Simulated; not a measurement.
# Collinear magnetic orders of FeP, part 2 of 2

Does FeP prefer parallel or opposed moments?

Plane-wave spin-polarised DFT; first run at PBE; each input names its own settings.

So far, largest site moment (μB): step 2 (order 1, typed as ferro ++++) 0.455; step 3 (run 2 (antiferro ++−−)) 0.626; step 4 (start 3: antiferro +−+−) 0.718.

## 5. Run 4 (antiferro +−−+)

Level of this step: PBE; plane-wave spin-polarised DFT, collinear, PAW, self-consistent single point; PAW set soft_1.

input.yaml

```yaml
crystal:
  lattice:
    - [5.187, 0.0, 0.0]
    - [0.0, 3.093, 0.0]
    - [0.0, 0.0, 5.793]
  atoms:
    - { symbol: Fe, position: [0.995, 0.75, 0.2], spin: 2.8 }
    - { symbol: Fe, position: [0.005, 0.25, 0.8], spin: -2.8 }
    - { symbol: Fe, position: [0.505, 0.25, 0.7], spin: -2.8 }
    - { symbol: Fe, position: [0.495, 0.75, 0.3], spin: 2.8 }
    - { symbol: P, position: [0.81, 0.75, 0.57] }
    - { symbol: P, position: [0.19, 0.25, 0.43] }
    - { symbol: P, position: [0.69, 0.25, 0.07] }
    - { symbol: P, position: [0.31, 0.75, 0.93] }
magnetization:
  spin_polarized: true
kpoints:
  mp_grid: { grid: [6, 10, 6] }
hamiltonian:
  xc: pbe
  pseudopotentials: { kind: paw, paw: { folder: soft_1 } }
scf:
  occupations: { method: fermi_dirac, width: 0.05 }
  lower_state_search: "off"
checkpoint:
  write: ground.run
  compress: false
  write_wavefunctions: false
  write_every: 100000
```

Command:

```bash
$ dft run input.yaml --threads 4 --pin off --max-ram 15360MiB --backend cpu --events-out ev --progress --plain --runs-dir out
```

Numbers of over 12 decimals in the logs are rounded to 6 here.

What it wrote:

```text
[...]
Crystal: 8 atoms, lattice volume = 92.939 Å³
Basis set: ecut = 420 eV, 1817 PW (Γ)
Bands: 58, of which v1, the nominal top of the filled ones, is band 42 counted from 1 (41 counted from 0)
Symmetry: 4 space group operations
[...]
k-points: 96 of 360 (time reversal used)
[...]
Starting moments: Σ|m| = 11.2 μB on 4 of 8 sites
[...]
Per-site moments (μB) at R_I (Å): [(0.600122, 0.933024), (-0.600121, 0.933024), (-0.600121, 0.933024), (0.600122, 0.933024), (-0.00113205, 0.933024), (0.0011317, 0.933024), (0.0011317, 0.933024), (-0.00113205, 0.933024)]
Free energy (F): -20949.646326 eV
[...]
Internal energy: -20949.628481 eV  (E = F + TS)
E sigma→0 (E₀):  -20949.637404 eV
Entropy (-TS):   -0.017846 eV (-2.231 meV/atom)
Fermi energy:    16.105639 eV
[...]
[key lines of the parts left out:]
SCF converged after 20 iterations
Magnetization: 0.0000 μB (42.0000 up, 42.0000 down)
```

Wall time 42 s (4 threads of Arm Neoverse V2, shared host); peak memory 0.88 GiB.

The run ends antiferromagnetic, with moments up to 0.600 μB, 7.77 meV an atom below the first run in free energy.

## 6. Start 5: ferri +++−

input.yaml, the sections that differ from step 5:

```yaml
crystal:
  lattice:
    - [5.187, 0.0, 0.0]
    - [0.0, 3.093, 0.0]
    - [0.0, 0.0, 5.793]
  atoms:
    - { symbol: Fe, position: [0.995, 0.75, 0.2], spin: 2.8 }
    - { symbol: Fe, position: [0.005, 0.25, 0.8], spin: 2.8 }
    - { symbol: Fe, position: [0.505, 0.25, 0.7], spin: 2.8 }
    - { symbol: Fe, position: [0.495, 0.75, 0.3], spin: -2.8 }
    - { symbol: P, position: [0.81, 0.75, 0.57] }
    - { symbol: P, position: [0.19, 0.25, 0.43] }
    - { symbol: P, position: [0.69, 0.25, 0.07] }
    - { symbol: P, position: [0.31, 0.75, 0.93] }
# magnetization, kpoints, hamiltonian, scf, checkpoint: as in step 5
```

What it wrote:

```text
[...]
Crystal: 8 atoms, lattice volume = 92.939 Å³
Basis set: ecut = 420 eV, 1817 PW (Γ)
Bands: 58, of which v1, the nominal top of the filled ones, is band 42 counted from 1 (41 counted from 0)
Symmetry: 2 space group operations
[...]
k-points: 120 of 360 (time reversal used)
[...]
Starting moments: Σ|m| = 11.2 μB on 4 of 8 sites
[...]
Per-site moments (μB) at R_I (Å): [(0.602351, 0.933024), (0.490404, 0.933024), (0.573308, 0.933024), (-0.725318, 0.933024), (-0.012169, 0.933024), (-0.013269, 0.933024), (-0.00981318, 0.933024), (-0.00867179, 0.933024)]
Free energy (F): -20949.628535 eV
[...]
Internal energy: -20949.607222 eV  (E = F + TS)
E sigma→0 (E₀):  -20949.617878 eV
Entropy (-TS):   -0.021313 eV (-2.664 meV/atom)
Fermi energy:    16.174153 eV
[...]
[key lines of the parts left out:]
SCF converged after 28 iterations
Magnetization: 0.8869 μB (42.4435 up, 41.5565 down)
```

Wall time 65 s (4 threads); peak memory 1 GiB.

The run ends ferrimagnetic, with moments up to 0.725 μB, 5.54 meV an atom below the first run in free energy.

## 7. The states side by side

Lowest of the starts tried; no proof of the ground state. Ranking, by row:

```
   typed order        final state  order kept  energy over the lowest (meV an atom)  energy (meV a magnetic atom)  largest moment (μB)  net moment (μB a cell)  atoms
antiferro +-+-  antiferromagnetic         yes                                     0                             0                0.718                       0      8
antiferro +--+  antiferromagnetic         yes                                  1.45                         2.899                  0.6                       0      8
    ferri +++-      ferrimagnetic         yes                                 3.674                         7.347                0.725                   0.887      8
antiferro ++--  antiferromagnetic         yes                                 3.743                         7.486                0.626                       0      8
    ferro ++++      ferromagnetic         yes                                 9.215                         18.43                0.455                   1.716      8
```

## 8. Against a Heisenberg model

Couplings from a run on the lowest state (constrained moments), the nearest shells, then any above a tenth of the largest J:

```
 pair  distance (Å)  mean J (meV)  range within the shell (meV)
Fe–Fe          2.66         -5.04                             0
Fe–Fe          2.79        -0.512                             0
Fe–Fe          3.09          13.8                             0
Fe–Fe          3.80         -3.96                             0
Fe–Fe          4.08         0.335                             0
Fe–Fe          4.15        -0.656                             0
Fe–Fe          4.22        -0.650                             0
Fe–Fe          5.19        -0.787                         0.014
Fe–Fe          6.19          1.78                             0
```

With E = −Σ J e·e over ordered pairs, summed pair by pair out to 8.26 Å, the orders cost (meV a magnetic atom):

```
   typed order  self-consistent  from the couplings
antiferro +-+-              0.0                 0.0
antiferro +--+              2.9                 4.9
    ferri +++-              7.3                11.5
antiferro ++--              7.5                 7.3
    ferro ++++             18.4                33.8
```

## 9. Outcome

| Item | Value |
| --- | --- |
| lowest state found | antiferromagnetic (typed antiferro +−+−) |
| largest site moment in that state | 0.718 μB |
| net moment a cell in that state | 0 μB |
| next state | antiferromagnetic, 2.90 meV a magnetic atom higher |

Of the runs that finished, the antiferromagnetic state from the start «antiferro +−+−» lies lowest, with moments up to 0.718 μB, 2.9 meV a magnetic atom below the next, another antiferromagnetic state. A coupling run on the lowest state with moments reads a negative rotation (-2.3 meV a cell at q = (0.00, 0.00, 0.17) of its cell, a point of a coarse mesh), so another order, collinear or not, may lie lower; for orders in the ranking the self-consistent energies outweigh this reading. The couplings rank the orders otherwise than the self-consistent runs; why was not tested.

**Limits.** Only free energies at a smearing of 0.05 eV are compared; with states at the Fermi level the differences shift at zero width. Only 5 distinct end states were reached, which is no proof of the ground state: further patterns and wavevectors are not in the ranking. Computed site moments are spin alone, inside a sphere; measured ones hold the orbital part as well. The cell is a database entry; whether it is the phase that this substance takes at low temperature was not checked, so the results belong to this structure alone. The program's own search for lower states was off in the run that this rests on.

Computed beside measured:

```
        quantity  measured             PBE
moment (Fe) (μB)      0.37  0.72 (+94.0 %)
```

Measured values from arxiv:1509.06953 (2015).

Verdict: The moment is off by +94.0 %. No cell relaxation is part of this session.

[Logs and program files are shortened in this print: banners, set-up blocks, solver, clock and traceback lines can be left out without a mark of their own.]

[Logs are printed without paths, hosts, clocks, repeated set-up lines and the standing remarks that a program may print on its own settings, such as how far it seeks lower states.]

[Hosts, paths, dates, database ids (printed as entryN), source tags and the programs' standing remarks are cut or masked in the printed files.]

[Where a cell is said to come from a database of computed structures, the database is the Materials Project.]
